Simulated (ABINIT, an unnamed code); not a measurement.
# AlPO4 (I-4): G0W0 on several meshes in ABINIT

How does the mesh move the gap of AlPO4 (I-4)?

Program: ABINIT 10.8.3. Level of theory: LDA and many-body steps on it, plane waves. Results are calculated unless marked as measured.

### Step 1. Starting point

Symmetry: I-4, No. 82, tetragonal system. Conventional cell: a = 5.021 Å, b = 5.021 Å, c = 7.378 Å, α = 90.00°, β = 90.00°, γ = 90.00°. Al has 4 O at 1.73 Å nearest. Nearest to P lie 4 O at 1.52 Å. O has 1 P at 1.52 Å and 1 Al at 1.73 Å nearest. Farther neighbours and most contacts between anions are not listed.

The cell and positions are those that the Materials Project relaxed with its own functionals (PBE, PBE+U or r2SCAN), kept fixed.

### Step 2. Empty states on the mesh, 4×4×4 mesh, 321 bands

This step: ABINIT 10.8.3; DFT, LDA, plane waves, norm-conserving pseudopotentials.

The sums over transitions need many empty states on a uniform mesh; this step solves for them.

File run.abi:

```
acell 3*1.0 Angstrom
rprim 
  -2.510356154100 2.510356154100 3.689080783300
  2.510356154100 -2.510356154100 3.689080783300
  2.510356154100 2.510356154100 -3.689080783300
ntypat 3
znucl 13 15 8
natom 6
typat 1 2 3 3 3 3
xred 
  0.000000000000 0.000000000000 0.000000000000
  0.750000000000 0.250000000000 0.500000000000
  0.961978630000 0.598111740000 0.824924340000
  0.862945710000 0.038021370000 0.636133110000
  0.773187400000 0.137054290000 0.175075660000
  0.401888260000 0.226812600000 0.363866890000
pp_dirpath "pseudos"
pseudos "Al.upf, P.upf, O.upf"
ecut 36
ngkpt 4 4 4
nshiftk 1
shiftk 0 0 0
kptopt 1
chksymbreak 0
iscf -2
irdden 1
istwfk *1
nband 321
nbdbuf 28
tolwfr 1e-09
nstep 60
prtvol 0
indata_prefix "in"
outdata_prefix "out"
tmpdata_prefix "tmp"
```

Run with:

```bash
$ OMP_NUM_THREADS=1 mpirun -n 8 abinit run.abi > log
```

Numbers of over 12 decimals in the logs are rounded to 6 here.

The program printed:

```text
.Version 10.8.3 of ABINIT. v10.8.2 released Aug 2026.

 Symmetries : space group I-4 (# 82); Bravais tI (body-center tetrag.)
[... echo of the input left out ...]
== DATASET  1 ==================================================================
-   mpi_nproc: 8, omp_nthreads: 1 (-1 if OMP is not activated)

--- !DatasetInfo
iteration_state: {dtset: 1, }
dimensions: {natom: 6, nkpt: 14, mband: 321, nsppol: 1, nspinor: 1, nspden: 1, mpw: 6498, }
cutoff_energies: {ecut:  36.0, pawecutdg:  -1.0, }
[...]
4.28062    4.28062    4.28872    4.32712    4.34229    4.34926    4.34927    4.38575
   4.38576    4.39375    4.40399    4.40403    4.42856    4.44027    4.45769    4.45866
   4.45945
 prteigrs : prtvol=0 or 1, do not print more k-points.

== END DATASET(S) ==============================================================
================================================================================

 -outvars: echo values of variables after computation  --------
            nband         321
             nkpt          14
          spgroup          82
 [... the other variables as echoed above ...]

 Calculation completed.
```

Elapsed: 2.6 min, on 8 MPI ranks of AMD EPYC 9R45, shared host; peak memory 1.3 GiB.

Numbers from this step:

```yaml
gap: 5.674 eV
k_of_the_valence_top: 0, 0, 0
k_of_the_conduction_bottom: 0, 0, 0
least_direct_gap: 5.674 eV
k_points_computed: 14
lowest_point_of_the_top_converged_band_above_the_valence_top: 114.6563 eV
```

On this mesh the gap is 5.674 eV.

The density comes from a self-consistent run that is not shown.

### Step 3. Screening, 4×4×4 mesh, 129 bands, screening to 141.5 eV

The RPA dielectric matrix is built and inverted for each q.

This step: RPA screening on LDA, plane waves, norm-conserving pseudopotentials.

Changes to run.abi since step 2:

```diff
@@ -24,10 +24,11 @@
 chksymbreak 0
-iscf -2
-irdden 1
 istwfk *1
-nband 321
-nbdbuf 28
-tolwfr 1e-09
-nstep 60
-prtvol 0
+occopt 1
+irdwfk 1
+optdriver 3
+nband 129
+ecuteps 5.2
+inclvkb 2
+awtr 1
+symchi 1
 indata_prefix "in"
```

The program printed:

```text
.Version 10.8.3 of ABINIT. v10.8.2 released Aug 2026.

 Symmetries : space group I-4 (# 82); Bravais tI (body-center tetrag.)
[... echo of the input left out ...]
== DATASET  1 ==================================================================
-   mpi_nproc: 8, omp_nthreads: 1 (-1 if OMP is not activated)

--- !DatasetInfo
iteration_state: {dtset: 1, }
dimensions: {natom: 6, nkpt: 14, mband: 129, nsppol: 1, nspinor: 1, nspden: 1, mpw: 6498, }
cutoff_energies: {ecut:  36.0, pawecutdg:  -1.0, }
electrons: {nelect:   3.20000000E+01, charge:   0.00000000E+00, occopt:   1.00000000E+00, tsmear:   1.00000000E-02, }

 SCREENING: Calculation of the susceptibility and dielectric matrices

 Based on a program developped by R.W. Godby, V. Olevano, G. Onida, and L. Reining.
 Incorporated in ABINIT by V. Olevano, G.-M. Rignanese, and M. Torrent.
.Using double precision arithmetic ; gwpc =  8

[... cell and pseudopotentials left out ...]
--------------------------------------------------------------------------------

 ==== K-mesh for the wavefunctions ====
 Number of points in the irreducible wedge :    14
[... list of points left out ...]
 Together with  4 symmetry operations and time-reversal symmetry
 yields    64 points in the full Brillouin Zone.

 ==== Q-mesh for the screening function ====
 Number of points in the irreducible wedge :    14
[... list of points left out ...]
 Together with  4 symmetry operations and time-reversal symmetry
 yields    64 points in the full Brillouin Zone.

 setmesh: FFT mesh size selected  =    45x   45x   45
          total number of points  =        91125

 vcoul_init : cutoff-mode = AUXILIARY_FUNCTION
 q-points for optical limit:   1
     1)      0.000010    0.000020    0.000030

- screening: taking advantage of time-reversal symmetry
- Maximum band index for partially occupied states nbvw = 16
- Remaining bands to be divided among processors   nbcw = 113
- Number of bands treated by each node ~14

 Number of electrons calculated from density =   32.0000; Expected =   32.0000
 average of density, n =  0.050992
 r_s =    1.6729
 omega_plasma =   21.7825 [eV]

 calculating chi0 at frequencies [eV] :
  1    0.000000E+00    0.000000E+00
  2    0.000000E+00    2.178251E+01

--------------------------------------------------------------------------------
  q-point number  1        q = ( 0.000000, 0.000000, 0.000000) [r.l.u.]
--------------------------------------------------------------------------------
[... chi0 elements left out ...]
 For q-point:  0.000010 0.000020 0.000030
  dielectric constant =   2.0704
  dielectric constant without local fields =   2.2934

  Average fulfillment of the sum rule on Im[epsilon] for q-point    1 :     60.18  [%]
[... wings left out ...]
  q-point number  2        q = ( 0.250000, 0.000000, 0.000000) [r.l.u.]
--------------------------------------------------------------------------------
[... chi0 elements left out ...]
  Average fulfillment of the sum rule on Im[epsilon] for q-point    2 :     71.02  [%]

 [... 12 further q-points ...]
```

The job ended after 94 s (8 MPI ranks; peak memory 6 GiB).

Numbers from this step:

```yaml
eps_infinity_with_local_fields_on_this_mesh_along_the_program_s_q_direction: 2.070
the_same_without_local_fields: 2.293
plasma_frequency: 21.78 eV
plane_waves_in_the_screening_matrix: 347
```

Local fields lower ε∞ by 10 %.

### Step 4. 4×4×4

The self-energy is evaluated for the states that the input lists, and the levels follow from it, in one-shot runs by the linearised quasiparticle equation.

This step: G0W0 on LDA, plane waves, norm-conserving pseudopotentials.

Changes to run.abi since step 3:

```diff
@@ -27,8 +27,15 @@
 irdwfk 1
-optdriver 3
+optdriver 4
 nband 129
+gwcalctyp 0
+ecutsigx 36
+symsigma 1
+nkptgw 1
+kptgw 
+  0.0000000000 0.0000000000 0.0000000000
+bdgw 
+  15 18
 ecuteps 5.2
-inclvkb 2
-awtr 1
-symchi 1
+irdscr 1
+ppmodel 1
 indata_prefix "in"
```

The program printed:

```text
.Version 10.8.3 of ABINIT. v10.8.2 released Aug 2026.

 Symmetries : space group I-4 (# 82); Bravais tI (body-center tetrag.)
[... echo of the input left out ...]
== DATASET  1 ==================================================================
-   mpi_nproc: 8, omp_nthreads: 1 (-1 if OMP is not activated)

--- !DatasetInfo
iteration_state: {dtset: 1, }
dimensions: {natom: 6, nkpt: 14, mband: 129, nsppol: 1, nspinor: 1, nspden: 1, mpw: 6498, }
cutoff_energies: {ecut:  36.0, pawecutdg:  -1.0, }
electrons: {nelect:   3.20000000E+01, charge:   0.00000000E+00, occopt:   1.00000000E+00, tsmear:   1.00000000E-02, }

 SIGMA: Calculation of the GW corrections

 Based on a program developped by R.W. Godby, V. Olevano, G. Onida, and L. Reining.
 Incorporated in ABINIT by V. Olevano, G.-M. Rignanese, and M. Torrent.
.Using double precision arithmetic ; gwpc =  8

[... cell and pseudopotentials left out ...]
--------------------------------------------------------------------------------

 ==== K-mesh for the wavefunctions ====
 Number of points in the irreducible wedge :    14
[... list of points left out ...]
 Together with  4 symmetry operations and time-reversal symmetry
 yields    64 points in the full Brillouin Zone.

 ==== Q-mesh for screening function ====
 Number of points in the irreducible wedge :    14
[... list of points left out ...]
 Together with  4 symmetry operations and time-reversal symmetry
 yields    64 points in the full Brillouin Zone.

 vcoul_init : cutoff-mode = AUXILIARY_FUNCTION
 q-points for optical limit:   1
     1)      0.000010    0.000020    0.000030
 setmesh: FFT mesh size selected  =    72x   72x   72
          total number of points  =       373248

 Number of electrons calculated from density =   32.0000; Expected =   32.0000
 average of density, n =  0.050992
 r_s =    1.6729
 omega_plasma =   21.7825 [eV]

 === KS Band Gaps ===
  >>>> For spin  1
   Minimum direct gap =   5.6741 [eV], located at k-point      :   0.0000  0.0000  0.0000
   Fundamental gap    =   5.6741 [eV], Top of valence bands at :   0.0000  0.0000  0.0000
                                       Bottom of conduction at :   0.0000  0.0000  0.0000
 SIGMA fundamental parameters:
 PLASMON POLE MODEL  1
 number of plane-waves for SigmaX                 6447
 number of plane-waves for SigmaC and W            347
 number of plane-waves for wavefunctions          6447
 number of bands                                   129
 number of independent spin polarizations            1
 number of spinorial components                      1
 number of k-points in IBZ                          14
 number of q-points in IBZ                          14
 number of symmetry operations                       4
 number of k-points in BZ                           64
 number of q-points in BZ                           64
 number of frequencies for dSigma/dE                 9
 frequency step for dSigma/dE [eV]                0.25
 number of omega for Sigma on real axis              0
 max omega for Sigma on real axis  [eV]           0.00
 zcut for avoiding poles [eV]                     0.10

 EPSILON^-1 parameters (SCR file):
 dimension of the eps^-1 matrix on file            347
 dimension of the eps^-1 matrix used               347
 number of plane-waves for wavefunctions          6447
 number of bands                                   129
 number of q-points in IBZ                          14
 number of frequencies                               2
 number of real frequencies                          1
 number of imag frequencies                          1

 matrix elements of self-energy operator (all in [eV])

 Perturbative Calculation

--- !SelfEnergy_ee
iteration_state: {dtset: 1, }
kpoint     : [   0.000,    0.000,    0.000, ]
spin       : 1
KS_gap     :    5.674
QP_gap     :    8.822
Delta_QP_KS:    3.148
data: !SigmaeeData |
     Band     E0 <VxcDFT>   SigX SigC(E0)      Z dSigC/dE  Sig(E)    E-E0       E
       15  -1.274 -19.565 -25.568   3.966   0.816  -0.225 -21.227  -1.662  -2.936
       16  -1.274 -19.565 -25.568   3.966   0.816  -0.225 -21.227  -1.662  -2.936
       17   4.400  -9.390  -5.053  -2.650   0.881  -0.135  -7.904   1.487   5.886
       18   7.372 -10.449  -4.984  -3.170   0.869  -0.151  -8.455   1.995   9.366

== END DATASET(S) ==============================================================
================================================================================

 -outvars: echo values of variables after computation  --------
           etotal      0.0000000000E+00
            nband         129
             nkpt          14
          spgroup          82
 [... the other variables as echoed above ...]

 Calculation completed.
```

It took 6.6 s on 8 MPI ranks; peak memory 4.2 GiB; 51 s of CPU time.

Numbers from this step:

```yaml
g0w0_gap_on_the_points_computed: 8.822 eV
starting_gap_on_the_mesh: 5.674 eV
k_of_the_valence_top: 0, 0, 0
k_of_the_conduction_bottom: 0, 0, 0
z_at_the_valence_top: 0.816
z_at_the_conduction_bottom: 0.881
least_direct_g0w0_gap_on_the_computed_points: 8.822 eV
```

The gap on the mesh goes from 5.67 eV to 8.82 eV, a correction of +3.15 eV.

### Step 5. Empty states on the mesh, 6×6×6 mesh, 141 bands

This step: DFT, LDA, plane waves, norm-conserving pseudopotentials.

Changes to run.abi since step 4:

```diff
@@ -19,3 +19,3 @@
 ecut 36
-ngkpt 4 4 4
+ngkpt 6 6 6
 nshiftk 1
@@ -24,18 +24,10 @@
 chksymbreak 0
+iscf -2
+irdden 1
 istwfk *1
-occopt 1
-irdwfk 1
-optdriver 4
-nband 129
-gwcalctyp 0
-ecutsigx 36
-symsigma 1
-nkptgw 1
-kptgw 
-  0.0000000000 0.0000000000 0.0000000000
-bdgw 
-  15 18
-ecuteps 5.2
-irdscr 1
-ppmodel 1
+nband 141
+nbdbuf 12
+tolwfr 1e-09
+nstep 60
+prtvol 0
 indata_prefix "in"
```

The program printed:

```text
.Version 10.8.3 of ABINIT. v10.8.2 released Aug 2026.

 Symmetries : space group I-4 (# 82); Bravais tI (body-center tetrag.)
[... echo of the input left out ...]
== DATASET  1 ==================================================================
-   mpi_nproc: 8, omp_nthreads: 1 (-1 if OMP is not activated)

--- !DatasetInfo
iteration_state: {dtset: 1, }
dimensions: {natom: 6, nkpt: 36, mband: 141, nsppol: 1, nspinor: 1, nspden: 1, mpw: 6498, }
cutoff_energies: {ecut:  36.0, pawecutdg:  -1.0, }
[...]
2.13811    2.13811    2.13834    2.14183    2.18328    2.23499    2.26047    2.26047
   2.26382    2.27960    2.28336    2.28336    2.29306    2.29848    2.35383    2.35464
   2.35464    2.36871    2.41635    2.41643    2.44963
 prteigrs : prtvol=0 or 1, do not print more k-points.

== END DATASET(S) ==============================================================
================================================================================

 -outvars: echo values of variables after computation  --------
            nband         141
             nkpt          36
          spgroup          82
 [... the other variables as echoed above ...]

 Calculation completed.
```

Elapsed: 89 s, on 8 MPI ranks; peak memory 1.2 GiB; 12 min of CPU time.

This step gave:

```yaml
gap: 5.674 eV
k_of_the_valence_top: 0, 0, 0
k_of_the_conduction_bottom: 0, 0, 0
least_direct_gap: 5.674 eV
k_points_computed: 36
lowest_point_of_the_top_converged_band_above_the_valence_top: 62.6757 eV
```

On this mesh the gap is 5.674 eV.

(Continued in part 2 of 2.)

[Paths, hosts, dates, memory and timing lines, banners, echoed tables and standing remarks are left out of the program output.]

[Logs are printed without paths, hosts, clocks, repeated set-up lines and the standing remarks that a program may print on its own settings, such as how far it seeks lower states.]

[Runs of the session that timed out or met a known fault of the program may be left out.]

[Hosts, paths, dates, database ids (printed as entryN), source tags and the programs' standing remarks are cut or masked in the printed files.]

[G0W0 gaps are taken among the corrected bands and points alone; a level outside them can change the order at an edge.]

[Where the unnamed code stands beside ABINIT at settings called matched, ABINIT's density can come from a denser mesh and the files from another edition; pairs whose starting gaps differed by over 0.03 eV were left out, so agreement reads better than it is.]
